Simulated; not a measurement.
## GaP: B_T against temperature, fitted and tested on a withheld row

System: GaP, 1 Ga and 1 P in the cell, space group F-43m. Cell as run: a = 3.812, b = 3.812, c = 3.812 Å, angles 60.0, 60.0, 60.0°, 2 atoms. From the study “How GaP (F-43m) expands on warming”.

Method: DFT LDA, scalar-relativistic, plane waves, PAW. Settings shared by all rows: cutoff 487.2 eV, 8×8×8 k-mesh, fixed occupations, menu sort level, 2×2×2 q-mesh. The program's warnings: phonon interpolation lacks quadrupole term and thermal expansion settings.

Quasi-harmonic; a, b, c are the run's own cell vectors.

Results; the value marked ? is withheld:

```tsv
temperature (K)	B_T (GPa)
0	88.83
50	88.77
100	88.54
150	88.15
200	87.69
250	87.19
298.15	86.69
300	86.68
350	86.15
400	?
450	85.08
500	84.54
550	84.01
600	83.47
650	82.93
700	82.39
750	81.86
800	81.32
```

**Question.** Fit the rows given and predict the B_T at temperature = 400 K.

**Law.** Once most modes are excited, both the growth of the volume and the vibrations' own part of the curvature go almost in proportion to T, so B_T is close to a straight line. Only rows from 300 K up are used. In symbols, B_T = c0 + c1 τ, τ = T/100 K, with B_T in GPa.

**Fit.** Least squares on 10 rows: the means are 5.65 for τ and 83.843 for the value; the sums about the means are Sxx = 25.025 and Sxy = -26.8445. So c1 = Sxy/Sxx = -1.0727 and c0 = 83.843 − c1 × 5.65 = 89.9038.

```tsv
temperature (K)	τ	computed	fit	computed − fit
300	3	86.68	86.686	-0.006
350	3.5	86.15	86.149	0.001
450	4.5	85.08	85.077	0.003
500	5	84.54	84.540	0.000
550	5.5	84.01	84.004	0.006
600	6	83.47	83.468	0.002
650	6.5	82.93	82.931	-0.001
700	7	82.39	82.395	-0.005
750	7.5	81.86	81.859	0.001
800	8	81.32	81.322	-0.002
```

The modulus falls by 1.07 GPa for each 100 K, 1.2 % of its value at 300 K.

**Prediction.** At temperature = 400 K, τ = 4, so the law predicts 85.613 GPa. The computed value is 85.62 GPa, within one unit of its last digit of the prediction. The row lies between fitted rows, so this is an interpolation. The miss is of the size of the rounding of the printed values.

Measured cost: 93 s on 4 threads of Arm Neoverse V1, shared host (DFPT phonons and thermal expansion, LDA, GaP, 2 atoms, k-mesh 8×8×8, cutoff 487.2 eV, q-mesh 2×2×2).

[Logs are printed without paths, hosts, clocks, repeated set-up lines and the standing remarks that a program may print on its own settings, such as how far it seeks lower states.]

[Hosts, paths, dates, database ids (printed as entryN), source tags and the programs' standing remarks are cut or masked in the printed files.]

[A step with changed settings may run another functional than the one named; its input shows which.]

[Pressures of single members of a volume series are the stress at the run's cutoff; with an incomplete basis they can lie off −dE/dV of the same runs, and they are not shown converged.]
